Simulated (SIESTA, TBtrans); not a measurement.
# point contact of two Al(111) tips, apexes (Al and Al) 3.21 Å apart as built, 3 x 3 cell (relaxed at zero bias, lead layers held): electron transport, part 2 of 2

The experiment to be met: the first peak of the conductance histogram of aluminium at 4.2 K lies at about 0.8 G0 and is taken as a one-atom contact (Quantum properties of atomic-sized conductors (review, 2002), arXiv cond-mat/0208239). Which level of theory is enough for the transmission of point contact of two Al(111) tips, apexes (Al and Al) 3.21 Å apart as built, 3 x 3 cell (relaxed at zero bias, lead layers held)? The current runs along the third cell vector; the first and last atoms are layers of the leads.

SIESTA 5.4.2 and TBtrans 5.4.2; PBE, numerical atomic orbitals (SZP), PseudoDojo norm-conserving files converted to PSML; other levels are named step by step (the session's first sound run).

So far, transmission at the Fermi level: step 5 (T(E) at 0 V, case PBE, SZP, periodic) 1.11. Also open channels of the lead: step 5 12.1.

### Step 7. Transmission at zero bias, case basis SZ

This step: PBE, numerical atomic orbitals (SZ), PseudoDojo norm-conserving files converted to PSML; Hamiltonian of the periodic cell between leads' self-energies (TBtrans 5.4.2).

Contents of TBT.fdf:

```
TS.Voltage 0 eV
TBT.HS DEV.TSHS
%block TBT.k
  4 0 0 0.0
  0 4 0 0.0
  0 0 1 0.0
%endblock TBT.k
%block TBT.Contour.line
  from -0.62 eV to 0.62 eV
  delta 0.04 eV
  method mid-rule
%endblock TBT.Contour.line
TBT.T.Bulk true
TBT.DOS.Gf true
TBT.T.Eig 5
TBT.Elecs.Eta 0.0001 eV
%include DEV.fdf
```

Run with:

```sh
> OMP_NUM_THREADS=1 mpirun -n 8 tbtrans TBT.fdf > sz.tbt0.out
```

Run time: 5.9 s. Hardware: 8 MPI ranks of Arm Neoverse V2, shared host; peak memory 0.36 GiB.

One spin. Table of transmission by energy, zero at the Fermi level:

```
energy (eV)  transmission
     -0.600          1.06
     -0.560          1.07
     -0.520          1.07
     -0.480          1.07
     -0.440          1.07
     -0.400          1.07
     -0.360          1.08
     -0.320          1.08
     -0.280          1.08
     -0.240          1.09
     -0.200          1.09
     -0.160          1.10
     -0.120          1.11
     -0.080          1.12
     -0.040          1.13
      0.000          1.14
      0.040          1.10
      0.080          1.12
      0.120          1.13
      0.160          1.14
      0.200          1.15
      0.240          1.16
      0.280          1.16
      0.320          1.17
      0.360          1.18
      0.400          1.18
      0.440          1.19
      0.480          1.20
      0.520          1.21
      0.560          1.21
      0.600          1.22
```

The conductance is 1.12 G0, 1.3 % over that of the case PBE, SZP, periodic. The largest eigenchannels at the Fermi level pass 0.99, 0.082 and 0.070 (means over the transverse mesh).

### Step 8. Self-consistent junction, 0 V, case functional LDA

This step: LDA, numerical atomic orbitals (SZP), PseudoDojo norm-conserving files converted to PSML; periodic run of the junction (SIESTA 5.4.2).

Changed here: functional LDA. The functional moves the levels of the channel against the Fermi level. The electrode was run again at this level first.

Contents of DEV.fdf:

```
SystemLabel DEV
NumberOfAtoms 71
NumberOfSpecies 1
%block ChemicalSpeciesLabel
  1 13 Al
%endblock ChemicalSpeciesLabel
LatticeConstant 1.0 Ang
%block LatticeVectors
  8.570134 0.000000 0.000000
  4.285067 7.421954 0.000000
  0.000000 0.000000 26.301701
%endblock LatticeVectors
AtomicCoordinatesFormat Ang
%block AtomicCoordinatesAndAtomicSpecies
  0.000000 0.000000 1.166248 1
  1.428356 2.473985 1.166248 1
  2.856711 4.947969 1.166248 1
  2.856711 0.000000 1.166248 1
  4.285067 2.473985 1.166248 1
  5.713423 4.947969 1.166248 1
  5.713423 0.000000 1.166248 1
  7.141778 2.473985 1.166248 1
  8.570134 4.947969 1.166248 1
  1.428356 0.824662 3.498743 1
  2.856711 3.298646 3.498743 1
  4.285067 5.772631 3.498743 1
  4.285067 0.824662 3.498743 1
  5.713423 3.298646 3.498743 1
  7.141778 5.772631 3.498743 1
  7.141778 0.824662 3.498743 1
  8.570134 3.298646 3.498743 1
  9.998490 5.772631 3.498743 1
  2.856711 1.649323 5.831238 1
  4.285067 4.123308 5.831238 1
  5.713423 6.597292 5.831238 1
  5.713423 1.649323 5.831238 1
  7.141778 4.123308 5.831238 1
  8.570134 6.597292 5.831238 1
  8.570134 1.649323 5.831238 1
  9.998490 4.123308 5.831238 1
  11.426846 6.597292 5.831238 1
  5.714014 5.018607 8.142283 1
  4.224480 2.439005 8.142180 1
  7.203248 2.439178 8.142283 1
  5.713407 3.298637 10.426679 1
  5.713432 3.298651 13.533035 1
  5.714020 5.025030 15.820687 1
  4.218853 2.435756 15.820765 1
  7.208813 2.435972 15.820687 1
  2.856711 1.649323 18.137969 1
  4.285067 4.123308 18.137969 1
  5.713423 6.597292 18.137969 1
  5.713423 1.649323 18.137969 1
  7.141778 4.123308 18.137969 1
  8.570134 6.597292 18.137969 1
  8.570134 1.649323 18.137969 1
  9.998490 4.123308 18.137969 1
  11.426846 6.597292 18.137969 1
  0.000000 0.000000 20.470464 1
  1.428356 2.473985 20.470464 1
  2.856711 4.947969 20.470464 1
  2.856711 0.000000 20.470464 1
  4.285067 2.473985 20.470464 1
  5.713423 4.947969 20.470464 1
  5.713423 0.000000 20.470464 1
  7.141778 2.473985 20.470464 1
  8.570134 4.947969 20.470464 1
  1.428356 0.824662 22.802959 1
  2.856711 3.298646 22.802959 1
  4.285067 5.772631 22.802959 1
  4.285067 0.824662 22.802959 1
  5.713423 3.298646 22.802959 1
  7.141778 5.772631 22.802959 1
  7.141778 0.824662 22.802959 1
  8.570134 3.298646 22.802959 1
  9.998490 5.772631 22.802959 1
  2.856711 1.649323 25.135454 1
  4.285067 4.123308 25.135454 1
  5.713423 6.597292 25.135454 1
  5.713423 1.649323 25.135454 1
  7.141778 4.123308 25.135454 1
  8.570134 6.597292 25.135454 1
  8.570134 1.649323 25.135454 1
  9.998490 4.123308 25.135454 1
  11.426846 6.597292 25.135454 1
%endblock AtomicCoordinatesAndAtomicSpecies
XC.Functional LDA
XC.Authors PW92
PAO.BasisSize SZP
PAO.EnergyShift 0.01 Ry
PAO.SplitNorm 0.15
Mesh.Cutoff 250 Ry
ElectronicTemperature 300 K
Spin non-polarized
MaxSCFIterations 200
SCF.MustConverge true
SCF.DM.Tolerance 0.0001
SCF.H.Tolerance 0.001 eV
SCF.Mixer.Method Pulay
SCF.Mixer.Weight 0.05
SCF.Mixer.History 10
WriteMullikenPop 1
%block kgrid.MonkhorstPack
  3 0 0 0.0
  0 3 0 0.0
  0 0 1 0.0
%endblock kgrid.MonkhorstPack
%block TS.Elecs
  Left
  Right
%endblock TS.Elecs
%block TS.Elec.Left
  HS ELEC.TSHS
  chemical-potential Left
  semi-inf-direction -A3
  electrode-position 1
  bulk false
  Eta 0.0001 eV
  Out-of-core true
  tbt.Out-of-core false
%endblock TS.Elec.Left
%block TS.Elec.Right
  HS ELEC.TSHS
  chemical-potential Right
  semi-inf-direction +A3
  electrode-position end -1
  bulk false
  Eta 0.0001 eV
  Out-of-core true
  tbt.Out-of-core false
%endblock TS.Elec.Right
%block TS.ChemPots
  Left
  Right
%endblock TS.ChemPots
%block TS.ChemPot.Left
  mu V/2
  contour.eq
    begin
      C-Left
      T-Left
    end
%endblock TS.ChemPot.Left
%block TS.Contour.C-Left
  part circle
  from -30.0 eV + V/2 to -10 kT + V/2
  points 25
  method g-legendre
%endblock TS.Contour.C-Left
%block TS.Contour.T-Left
  part tail
  from prev to inf
  points 10
  method g-fermi
%endblock TS.Contour.T-Left
%block TS.ChemPot.Right
  mu -V/2
  contour.eq
    begin
      C-Right
      T-Right
    end
%endblock TS.ChemPot.Right
%block TS.Contour.C-Right
  part circle
  from -30.0 eV - V/2 to -10 kT - V/2
  points 25
  method g-legendre
%endblock TS.Contour.C-Right
%block TS.Contour.T-Right
  part tail
  from prev to inf
  points 10
  method g-fermi
%endblock TS.Contour.T-Right
TS.Elecs.Neglect.Principal true
TS.Contours.Eq.Pole 2.5 eV
%block TS.Contours.nEq
  neq
%endblock TS.Contours.nEq
%block TS.Contour.nEq.neq
  part line
  from -|V|/2 - 5 kT to |V|/2 + 5 kT
  delta 0.02 eV
  method mid-rule
%endblock TS.Contour.nEq.neq
SaveElectrostaticPotential true
DM.UseSaveDM true
SolutionMethod diagon
TS.HS.Save true
```

Run with:

```sh
> OMP_NUM_THREADS=1 mpirun -n 8 siesta DEV.fdf > lda.scf0.out
```

Wall time 67 s (8 MPI ranks); peak memory 2.5 GiB.

The largest force on an atom between the electrode layers is 0.55 eV/Å; atoms there that the relaxation held count too.

### Step 9. Transmission at zero bias, case functional LDA

This step: LDA, numerical atomic orbitals (SZP), PseudoDojo norm-conserving files converted to PSML; Hamiltonian of the periodic cell between leads' self-energies (TBtrans 5.4.2).

TBT.fdf is that of step 7.

Run with:

```sh
> OMP_NUM_THREADS=1 mpirun -n 8 tbtrans TBT.fdf > lda.tbt0.out
```

Elapsed: 55 s, on 8 MPI ranks; peak memory 0.75 GiB.

One spin. The transmission by energy, zero at the Fermi level:

energy (eV), transmission and a bar from the least value:
```
   -0.600       1.06 
   -0.560       1.06 #
   -0.480       1.08 ###
   -0.440       1.08 ###
   -0.360       1.08 ####
   -0.320       1.09 #####
   -0.240       1.10 ########
   -0.200       1.11 #########
   -0.160       1.12 ###########
   -0.080       1.16 ###################
   -0.040       1.10 ########
    0.000       1.12 ##########
    0.040       1.13 ############
    0.080       1.14 ##############
    0.160       1.15 #################
    0.200       1.17 ####################
    0.240       1.18 ######################
    0.320       1.20 ##########################
    0.360       1.17 #####################
    0.440       1.17 #####################
    0.480       1.18 ######################
    0.560       1.21 ###########################
    0.600       1.22 ##############################
```

The conductance is 1.12 G0, 1.0 % over that of the case PBE, SZP, periodic. The largest eigenchannels at the Fermi level pass 0.99, 0.072 and 0.051 (means over the transverse mesh).

### Step 10. Levels compared

This step: transmission of one junction over levels of basis, functional and code, with cost (SIESTA post-processed).

The levels are set side by side. They share one geometry, unless a row names other leads, so they differ by the settings that each row names.

Times from shared hosts. Ladder, by row:

```
             level  program  T at E_F, sum over listed spins  conductance (G0)  r.m.s. of T(E) from the first row  core-minutes, all zero-bias steps
PBE, SZP, periodic  TBtrans                            1.108              1.11                                  0                               17.9
          basis SZ  TBtrans                             1.14             1.124                            0.02245                               3.16
    functional LDA  TBtrans                            1.115             1.121                            0.02005                              17.72
```

1e-10 stands for smaller values and for energies where a level's lead has no channel. The transmission by energy, zero at the Fermi level:

```
energy (eV)  PBE, SZP, periodic  basis SZ  functional LDA
     -0.600                1.04      1.06            1.06
     -0.560                1.05      1.07            1.06
     -0.520                1.06      1.07            1.07
     -0.480                1.06      1.07            1.08
     -0.440                1.07      1.07            1.08
     -0.400                1.07      1.07            1.08
     -0.360                1.08      1.08            1.08
     -0.320                1.08      1.08            1.09
     -0.280                1.09      1.08            1.09
     -0.240                1.10      1.09            1.10
     -0.200                1.11      1.09            1.11
     -0.160                1.12      1.10            1.12
     -0.120                1.18      1.11            1.14
     -0.080                1.09      1.12            1.16
     -0.040                1.09      1.13            1.10
      0.000                1.11      1.14            1.12
      0.040                1.12      1.10            1.13
      0.080                1.13      1.12            1.14
      0.120                1.14      1.13            1.15
      0.160                1.15      1.14            1.15
      0.200                1.15      1.15            1.17
      0.240                1.17      1.16            1.18
      0.280                1.18      1.16            1.18
      0.320                1.15      1.17            1.20
      0.360                1.15      1.18            1.17
      0.400                1.15      1.18            1.17
      0.440                1.16      1.19            1.17
      0.480                1.17      1.20            1.18
      0.520                1.18      1.21            1.19
      0.560                1.19      1.21            1.21
      0.600                1.21      1.22            1.22
```

### Step 11. Summary of results

```json
{"conductance, PBE, SZP, periodic": "1.11 G₀", "conductance, basis SZ": "1.12 G₀", "conductance, functional LDA": "1.12 G₀", "largest force component left on a free atom in the relaxation shown, at its settings": "0.0286 eV/Å"}
```

**Reading.** The conductance is 1.11 G0 by PBE, SZP, periodic and spans 1.11 (PBE, SZP, periodic) to 1.12 G0 (basis SZ) over the 3 levels of the ladder counted here; side tests aren't counted. So the choice hardly matters here. Against the experiment, the case PBE, SZP, periodic gives 1.11 G0, which is higher; 0 of the 3 cases fall between 0.7 and 0.9 G0. A histogram averages over many geometries, of which this is one. Among rungs that give a conductance the cost spans 3.2 to 18 core-minutes on shared hosts, where costs within about 30 % count as alike and the number of cycles enters too; among the ladder's rungs the cheapest within 10 % of the conductance by PBE, SZP, periodic is basis SZ, a match at the Fermi level that need not hold over the whole curve. The lower face lies in the electrode layer itself, so the junction's own Hamiltonian is kept there and the leads enter by their self-energies alone. The transverse mesh and the energy step were not refined, so the conductance is not shown to be converged. After the relaxation the apexes stand 3.11 Å apart. Of the session's 11 records, 2 are not shown: repeated electrode runs and relaxations, cycles of the same form as earlier ones, some side tests of settings, or summaries that rest on unsound runs.

[Logs are printed without paths, hosts, clocks, repeated set-up lines and the standing remarks that a program may print on its own settings, such as how far it seeks lower states.]

[Hosts, paths, dates, database ids (printed as entryN), source tags and the programs' standing remarks are cut or masked in the printed files.]
